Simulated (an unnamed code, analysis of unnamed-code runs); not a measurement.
# The substitutional impurity C_N in AlN (P6_3mc) at charge 0, part 2 of 2

Wanted: the geometry of C_N at charge 0 in AlN (P6_3mc), and the states that it brings. We take a cell of 128 host atoms with 1 N taken out and 1 C put in.

unnamed code; plane-wave PAW DFT, LDA; relaxation and single points of a defect supercell.

So far: The structure; Geometry, LDA.

## (3) Single point

Level of this step: plane-wave PAW DFT, LDA; single point of a neutral defect supercell on the structure relaxed with LDA (unnamed code).

This run also reports how far each state near the gap is spread, and the spin density at the nuclei.

Contents of q0_M1.point/input.yaml:

```yaml
crystal:
  checkpoint: "../q0_M1.relax_smeared.run"
  host: checkpoint
basis:
  ecutwfc: 420
  xc_grid: 2
hamiltonian:
  xc: lda
kpoints:
  mp_grid: { grid: [1, 1, 1] }
magnetization:
  spin_polarized: true
  initial_magnetization: 1
  spin_locking: { lock_magnetization: hard }
scf:
  occupations: { method: fermi_dirac, width: 0.01 }
  max_iter: 100
output:
  forces: true
  eigenvalues: true
  charged_corrections:
    epsilon: [4.5, 4.5, 4.73]
    static_epsilon: [8.21, 8.21, 9.77]
    defect_position: [0.553083, 0.386417, 0.5]
  eigenstates: { localisation: true }
  populations: true
  efg: {}
  band_densities: [{ bands: [v1, v1] }, { bands: [c1, c1] }]
  write_density: true
  write_potential: true
  volumetric_format: npy
  elf: true
checkpoint:
  write: "../q0_M1.point.run"
  compress: false
  write_wavefunctions: false
  write_every: 100000
```

On the command line:

```
dft run input.yaml --threads 4 --pin off --max-ram 7536MiB --backend cpu --events-out ev --progress --plain --runs-dir out
```

Numbers of over 12 decimals in the logs are rounded to 6 here.

Log:

```text
[...]
crystal.checkpoint: the structure is that of <dir>, a `relax` run, at its step 8: its result, under lda at a charge of 0 e; 128 atoms read, 1 with a starting moment; this run starts in the magnetic order that was found there; [...]
[...]
Crystal: 128 atoms, lattice volume = 1306.973 Å³
Basis set: ecut = 420 eV, 25531 PW (Γ), exchange–correlation on 200×200×160 points (8 copies of the dense FFT grid, shifted against one another)
Bands: 384, of which v1, the nominal top of the filled ones, is band 256 counted from 1 (255 counted from 0)
Symmetry: 1 space group operations
[...]
k-points: 1
[...]
Starting moments: Σ|m| = 1 μB on 1 of 128 sites
[...]
SCF iter   1: F=—  HF=-56912.726991 eV  |F-HF|=—  |Δ(HF+E_count)|=         —  Δρ=6.91e-2 (↑6.89e-2 ↓6.91e-2)  dr2=3.07e2  dr2_m=2.43e-1  M=1.000 μB ∫|m|=1.161 μB  β_m=0.30  ethr=3.10e-3  ⟨swp⟩=6.0  Hψ=3412  notcnv=0  defer=57
[...]
SCF iter  13: F=-56813.662555 eV  HF=-56813.662555 eV  |F-HF|=5.02e-10  |Δ(HF+E_count)|=   2.94e-9  Δρ=1.66e-7 (↑1.66e-7 ↓1.35e-7)  dr2=8.49e-10  dr2_m=7.33e-11  M=1.000 μB ∫|m|=1.076 μB  ethr=3.25e-12  ⟨swp⟩=6.0  Hψ=2939  notcnv=0
SCF 1 converged in 13 iterations: F = -56813.662555 eV  dr2 = 8.49e-10
[...]
SCF converged after 13 iterations
Stability checked in part: among states of this total moment the steps that led to this state did not find it unstable. No probe was made; neither looks for a lower state of another moment (fixed_total_moment; see scf.lower_state_search)
Magnetization: 1.0000 μB (256.0000 up, 255.0000 down)
Absolute magnetization: 1.0795 μB (∫|ρ↑−ρ↓|, with the PAW one-centre terms)
[...]
Per-site moments (μB) at R_I (Å): [(-9.081974327253818e-5, 0.773113), (-8.163911129739091e-6, 0.772893), (-5.415482801981301e-5, 0.772493), [... 125 left out ...]
Free energy (F): -56813.662555 eV
[...]
Internal energy: -56813.662554 eV  (E = F + TS)
E sigma→0 (E₀):  -56813.662554 eV
Entropy (-TS):   -0.000001 eV (-0.000 meV/atom)
Fermi energy:    7.652860 (↑ 9.451807, ↓ 7.652860) eV
[...]
--- Forces (eV/Å), atoms counted from 1 ---
  atom   1  Al     0.00030655     0.00012117    -0.00055536
  atom   2  Al    -0.00057608     0.00117462    -0.00012189
  [... 5 atoms left out ...]
  atom   8  Al     0.00146979     0.00022715     0.00440098
  [... 2 atoms left out ...]
  atom  11  N      0.00129372    -0.00123267    -0.00064975
  [... 8 atoms left out ...]
  atom  20  Al    -0.00492098     0.00081411     0.00112540
  [... 53 atoms left out ...]
  atom  74  N     -0.00048571    -0.00172936     0.00018594
  [... 11 atoms left out ...]
  atom  86  Al    -0.00212772     0.00362447     0.00079811
  [... 3 atoms left out ...]
  atom  90  N      0.00127434     0.00010635     0.00112467
  [... 1 atom left out ...]
  atom  92  N      0.00019575    -0.00004134    -0.00150472
  [... 1 atom left out ...]
  atom  94  C      0.00374903    -0.00191677    -0.00861277
  [... 18 atoms left out ...]
  atom 113  Al     0.00016145    -0.00070858    -0.00187665
  [... 3 atoms left out ...]
  atom 117  Al    -0.00154407    -0.00018037     0.00717339
  [... 11 atoms left out ...]
  max |Σ_I F_I| component: 4.51e-6 eV/Å
--- PAW observables at the nuclei: V_zz in 10²¹ V/m², potentials from the cell's mean, atoms counted from 1 ---
  [... 14 lines on atoms farther from the defect left out ...]
  atom   8  Al V_zz =    +1.655632   η = 0.6323   by run symmetry: allowed
            electrostatic potential = -1232.402095 V   contact ρ = 9982.155989 e/Å³   contact ρ_s (e/Å³): all electrons -0.076465, valence -0.066709
  [... 4 lines on atoms farther from the defect left out ...]
  atom  11  N  V_zz =    +0.377214   η = 0.4462   by run symmetry: allowed
[...]
atom  20  Al V_zz =    +2.195374   η = 0.2924   by run symmetry: allowed
[...]
atom  74  N  V_zz =    +0.853790   η = 0.1601   by run symmetry: allowed
[...]
atom  86  Al V_zz =    +1.586481   η = 0.7161   by run symmetry: allowed
[...]
atom  90  N  V_zz =    +1.063237   η = 0.2186   by run symmetry: allowed
[...]
atom  92  N  V_zz =    +0.708478   η = 0.2249   by run symmetry: allowed
[...]
atom  94  C  V_zz =    +5.278637   η = 0.0045   by run symmetry: allowed
[...]
atom 113  Al V_zz =    +1.037961   η = 0.1610   by run symmetry: allowed
[...]
atom 117  Al V_zz =    -1.866869   η = 0.5344   by run symmetry: allowed
[...]
--- Band table (eV) ---
[...]
--- Löwdin populations: 128 sites ---
  site symbol       q [e]    m [muB]
     0     Al      1.9156    -0.0010
     1     Al      1.9142    -0.0007
  [... 5 atoms left out ...]
     7     Al      1.9611    -0.0007
  [... 2 atoms left out ...]
    10      N      6.0068     0.0328
  [... 8 atoms left out ...]
    19     Al      1.9411     0.0467
  [... 53 atoms left out ...]
    73      N      5.9899     0.0728
  [... 11 atoms left out ...]
    85     Al      1.9617    -0.0011
  [... 3 atoms left out ...]
    89      N      5.9889     0.0731
  [... 1 atom left out ...]
    91      N      5.9929     0.0665
  [... 1 atom left out ...]
    93      C      5.0397     0.5524
  [... 18 atoms left out ...]
   112     Al      1.9097    -0.0031
  [... 3 atoms left out ...]
   116     Al      1.9646    -0.0105
  [... 11 atoms left out ...]
  spilling = 0.008109 (of n_electrons = 511.000000)
--- Band densities, each state counted as filled ---
  window                                       electrons  max residual (eV)  cut levels
  bands: [v1, v1]                    1.000000 + 1.000000             3.2e-4           0
  bands: [c1, c1]                    1.000000 + 1.000000             2.2e-4           0
```

Elapsed: 46 s, on 4 threads of Intel Xeon Platinum 8488C (Sapphire Rapids), shared host; peak memory 3 GiB; 3 min of CPU time.

From eigenstates.tsv, first k-point; energies on the run's zero. The participation number counts the atoms that a state is spread over, of 128; bands count from 0.

| spin | band | energy (eV) | occupation | participation | largest share on | share |
| --- | --- | --- | --- | --- | --- | --- |
| down | 249 | 6.670 | 1.00 | 48.1 | N45 | 0.03 |
| down | 250 | 6.824 | 1.00 | 74.4 | N57 | 0.02 |
| down | 251 | 6.832 | 1.00 | 68.2 | N126 | 0.02 |
| down | 252 | 7.034 | 1.00 | 72.7 | C94 | 0.03 |
| down | 253 | 7.506 | 1.00 | 5.3 | C94 | 0.41 |
| down | 254 | 7.528 | 1.00 | 5.4 | C94 | 0.40 |
| down | 255 | 7.777 | 0.00 | 5.0 | C94 | 0.42 |
| down | 256 | 11.562 | 0.00 | 125.0 | N31 | 0.01 |
| down | 257 | 12.365 | 0.00 | 113.0 | Al97 | 0.01 |
| down | 258 | 12.369 | 0.00 | 116.5 | Al2 | 0.01 |
| down | 259 | 12.376 | 0.00 | 112.5 | Al17 | 0.01 |
| up | 250 | 6.811 | 1.00 | 72.6 | C94 | 0.02 |
| up | 251 | 6.824 | 1.00 | 65.0 | N126 | 0.03 |
| up | 252 | 6.946 | 1.00 | 31.9 | C94 | 0.14 |
| up | 253 | 7.248 | 1.00 | 13.0 | C94 | 0.25 |
| up | 254 | 7.321 | 1.00 | 6.1 | C94 | 0.38 |
| up | 255 | 7.348 | 1.00 | 6.5 | C94 | 0.36 |
| up | 256 | 11.556 | 0.00 | 125.1 | N31 | 0.01 |
| up | 257 | 12.361 | 0.00 | 109.2 | Al97 | 0.01 |
| up | 258 | 12.365 | 0.00 | 118.9 | Al2 | 0.01 |
| up | 259 | 12.371 | 0.00 | 111.4 | Al17 | 0.01 |
| up | 260 | 12.393 | 0.00 | 108.0 | Al22 | 0.02 |

Under LDA at the zone centre alone, the highest filled state is spin down, spread over 5 of 128 atoms, and the lowest empty one, 0.25 eV above it, is spin down, spread over 5 of 128 atoms.

Valence electrons by atom (Löwdin), nearest atoms first, with the excess over far atoms of the same element, which can also hold differences between inequivalent host sites (the log counts sites from 0):

| atom | distance from the centre (Å) | electrons | excess |
| --- | --- | --- | --- |
| C94 | 0.08 | 5.040 | - |
| Al20 | 1.92 | 1.941 | 0.023 |
| Al8 | 1.93 | 1.961 | 0.043 |
| Al86 | 1.93 | 1.962 | 0.044 |
| Al117 | 1.95 | 1.965 | 0.047 |
| Al113 | 3.02 | 1.910 | -0.008 |
| N90 | 3.03 | 5.989 | -0.027 |
| N92 | 3.05 | 5.993 | -0.023 |

The largest moments in the atoms' spheres: C94 0.31, N90 0.05, N74 0.05, N92 0.05, N11 0.02, N123 0.02 μB.

Isotropic hyperfine couplings from the contact spin densities (Fermi contact term with core polarisation, no dipolar part), the largest:

| atom | isotope | distance from the centre (Å) | contact spin density (e/Å³) | A (MHz) |
| --- | --- | --- | --- | --- |
| Al20 | 27Al | 1.92 | 0.284 | 49.1 |
| Al117 | 27Al | 1.95 | -0.122 | -21.1 |
| Al8 | 27Al | 1.93 | -0.0765 | -13.2 |
| Al86 | 27Al | 1.93 | -0.0656 | -11.3 |
| C94 | 13C | 0.08 | 0.0680 | 11.3 |
| Al113 | 27Al | 3.02 | 0.0291 | 5.0 |
| N92 | 14N | 3.05 | 0.0744 | 3.6 |
| Al4 | 27Al | 4.34 | -0.0203 | -3.5 |
| N90 | 14N | 3.03 | 0.0714 | 3.4 |
| N74 | 14N | 3.05 | 0.0616 | 2.9 |

Spin density in the ab plane at fractional z = 0.500, through the centre, with atoms of Al and N and C within 0.45 Å of it.

Ten even steps from '0' (0.00 e/Å³) to '9' (0.28 e/Å³), each cell a mean:
```
00000000000000000000000000000000000000000
00000000000000000000000000000000000000000
00000000000000000000000000000000000000000
00000000000000000000000000000000000000000
00000000000000000000000000000000000000000
00000000000000000000000000000000000000000
00000000000000000000000000000000000000000
00000000000000000000000000000000000000000
00000000000000000000000000000000000000000
00000000000000000000000000000000000000000
00000000000000000000000000000000000000000
00000000000000000000000000000000000000000
00000000000000000000000110000000000000000
00000000000000000000001773100121210000000
00000000000000000001369983100010000000000
00000000000000000001476100000000000000000
00000000000000000000111000000000000000000
00000000000000000000000000000000000000000
00000000000000000000000000000000000000000
00000000000000000000010000000000000000000
00000000000000000000000000000000000000000
00000000000000000000000000000000000000000
00000000000000000000000000000000000000000
00000000000000000000000000000000000000000
```
Columns run along a (14.6 Å), rows up along b (14.6 Å). Atoms in or near the plane, at fractional coordinates: Al at (0.21, 0.04), Al at (0.45, 0.29), Al at (0.17, 0.33), Al at (0.42, 0.08), N at (0.01, 0.18), N at (0.26, 0.43), N at (0.05, 0.39), N at (0.30, 0.14), Al at (0.21, 0.54), Al at (0.46, 0.79), Al at (0.17, 0.83), Al at (0.42, 0.58), N at (0.01, 0.68), N at (0.26, 0.93) and more.

ELF in the ab plane at fractional z = 0.500, through the centre, with atoms of Al and N and C within 0.45 Å of it. It is the smooth field of the valence electrons, not physical close to the nuclei.

Ten even steps from '0' (0.02) to '9' (0.88), each cell a mean:
```
24431002799875200000134421014898863100000
78886314883388410001588875226962686200003
86269723898886200014883388416997874100026
99899400155420001004898897100365310001026
45543000010000011000255441000010000010000
44210011110000011001443100111100000010002
98741000001344210169988620000002443101379
25873000026888741379527851000147887621587
78751000158725983279878631000378437951599
54200010159988960014653100110389889820035
00000110003554310000100000100015554200001
00000100024431001110001000100134320001110
24431002699875200000256632114898863100000
78886314884388410002688765326862686200003
86269723898886200015773278625997874100026
99899400155421001114887899200465310001016
45543000010000011000256653000010000010000
54210011110000011001343110011100000010002
98741000001344210159987620000002443101379
25873000026888741279527851000137888621588
88751000158725983279878631000378427961499
54200010159988960015653100110379889820025
00000110003554300000100001100014554200001
00000100024431001111000000100135320011110
```
Columns run along a (14.6 Å), rows up along b (14.6 Å). Atoms in or near the plane, at fractional coordinates: Al at (0.21, 0.04), Al at (0.45, 0.29), Al at (0.17, 0.33), Al at (0.42, 0.08), N at (0.01, 0.18), N at (0.26, 0.43), N at (0.05, 0.39), N at (0.30, 0.14), Al at (0.21, 0.54), Al at (0.46, 0.79), Al at (0.17, 0.83), Al at (0.42, 0.58), N at (0.01, 0.68), N at (0.26, 0.93) and more.

Valence density in the ab plane at fractional z = 0.500, through the centre, with atoms of Al and N and C within 0.45 Å of it. It is the smooth field of the valence electrons, not physical close to the nuclei.

Values in e/Å³, 13 rows by 16 columns, each cell a mean:
```
0.5 0.5 0.1 1.0 2.1 0.3 0.1 0.1 0.5 0.5 0.1 1.0 2.1 0.3 0.1 0.1
2.0 1.8 0.2 0.7 1.1 0.2 0.1 0.2 2.0 1.8 0.2 0.7 1.1 0.2 0.1 0.2
0.4 0.3 0.1 0.1 0.1 0.1 0.1 0.1 0.4 0.3 0.1 0.1 0.1 0.1 0.1 0.1
1.4 0.3 0.1 0.1 0.2 0.2 0.1 0.7 1.4 0.3 0.1 0.1 0.2 0.2 0.1 0.7
1.9 0.3 0.1 0.2 1.9 1.8 0.2 1.0 1.9 0.3 0.1 0.2 2.0 1.8 0.2 1.0
0.1 0.1 0.1 0.1 0.7 0.5 0.1 0.1 0.1 0.1 0.1 0.2 0.7 0.5 0.1 0.1
0.1 0.1 0.1 0.4 0.8 0.2 0.1 0.1 0.1 0.1 0.1 0.4 0.8 0.2 0.1 0.1
1.5 1.4 0.2 1.2 2.4 0.4 0.1 0.1 1.0 1.0 0.2 1.2 2.4 0.4 0.1 0.1
1.2 1.0 0.1 0.2 0.2 0.1 0.1 0.2 0.7 0.7 0.2 0.2 0.2 0.1 0.1 0.2
0.4 0.1 0.1 0.1 0.1 0.1 0.1 0.2 0.4 0.1 0.1 0.1 0.1 0.1 0.1 0.2
2.6 0.4 0.1 0.1 0.9 0.9 0.2 1.2 2.5 0.4 0.1 0.1 0.9 0.9 0.2 1.2
0.5 0.1 0.1 0.2 1.7 1.5 0.2 0.4 0.6 0.1 0.1 0.2 1.7 1.5 0.2 0.4
0.1 0.1 0.1 0.1 0.3 0.2 0.1 0.1 0.1 0.1 0.1 0.1 0.3 0.2 0.1 0.1
```
Columns run along a (14.6 Å), rows up along b (14.6 Å). Atoms in or near the plane, at fractional coordinates: Al at (0.21, 0.04), Al at (0.45, 0.29), Al at (0.17, 0.33), Al at (0.42, 0.08), N at (0.01, 0.18), N at (0.26, 0.43), N at (0.05, 0.39), N at (0.30, 0.14), Al at (0.21, 0.54), Al at (0.46, 0.79), Al at (0.17, 0.83), Al at (0.42, 0.58), N at (0.01, 0.68), N at (0.26, 0.93) and more.

From the caveats of place-levels on the LDA run of this state at the zone centre alone, each cut to its opening words:

- charge 0 (1 μB): its only k-point is the zone centre, where a defect's energies can be off by tenths of an eV or more
- charge 0 (1 μB): it set out from the moments of a save, which an earlier run chose

## (4) Results

- charge: 0
- total moment: 1.00 μB, locked in the input
- energy gained in the first finished relaxation of this state as set up: 3.62 eV, from the randomly displaced start
- largest displacement from the ideal sites: 0.08 Å
- neighbours of C94: Al 1.91, Al 1.92, Al 1.92, Al 2.00, Al 2.94, N 3.00, N 3.00, N 3.02 Å
- move of C94 off its site: 0.08 Å
- highest filled state at the first k-point: spin down, spread over 5 of 128 atoms
- lowest empty state at the first k-point: 0.25 eV above it, spin down, spread over 5 of 128 atoms
- largest moment in an atom's sphere: 0.31 μB on C94
- largest contact hyperfine coupling: 49 MHz (27Al, Al20)

**Reading.** At charge 0 the cell relaxes by 3.62 eV from its start (a figure that depends in part on that start) in its first finished relaxation; after the last one (LDA) atoms stand up to 0.08 Å from the ideal sites; at the first k-point the highest filled state is spread over 5 of 128 atoms and the lowest empty one lies 0.25 eV above it. place-levels (LDA) holds charge 0 at 1 μB, and puts (0/−1) at 0.94 eV above the valence top, with a gap of 4.42 eV. The energy fell by 3.624 eV from the randomly displaced start; against the sites as typed, C94 ends farthest off, by 0.08 Å. What this leaves open: sampling at the zone centre alone can move energies of charged and open-shell states by tenths of an eV or more in cells of this size; LDA makes the gap too small and tends to spread out bound carriers.

[Logs are printed without paths, hosts, clocks, repeated set-up lines and the standing remarks that a program may print on its own settings, such as how far it seeks lower states.]

[Hosts, paths, dates, database ids (printed as entryN), source tags and the programs' standing remarks are cut or masked in the printed files.]

[A defect's name tells the site on which it was built; relaxed atoms can leave that site.]

[For some hosts the program warned that the k-mesh of the response run may be too coarse for force constants and the static dielectric constant; such warnings are not shown here.]
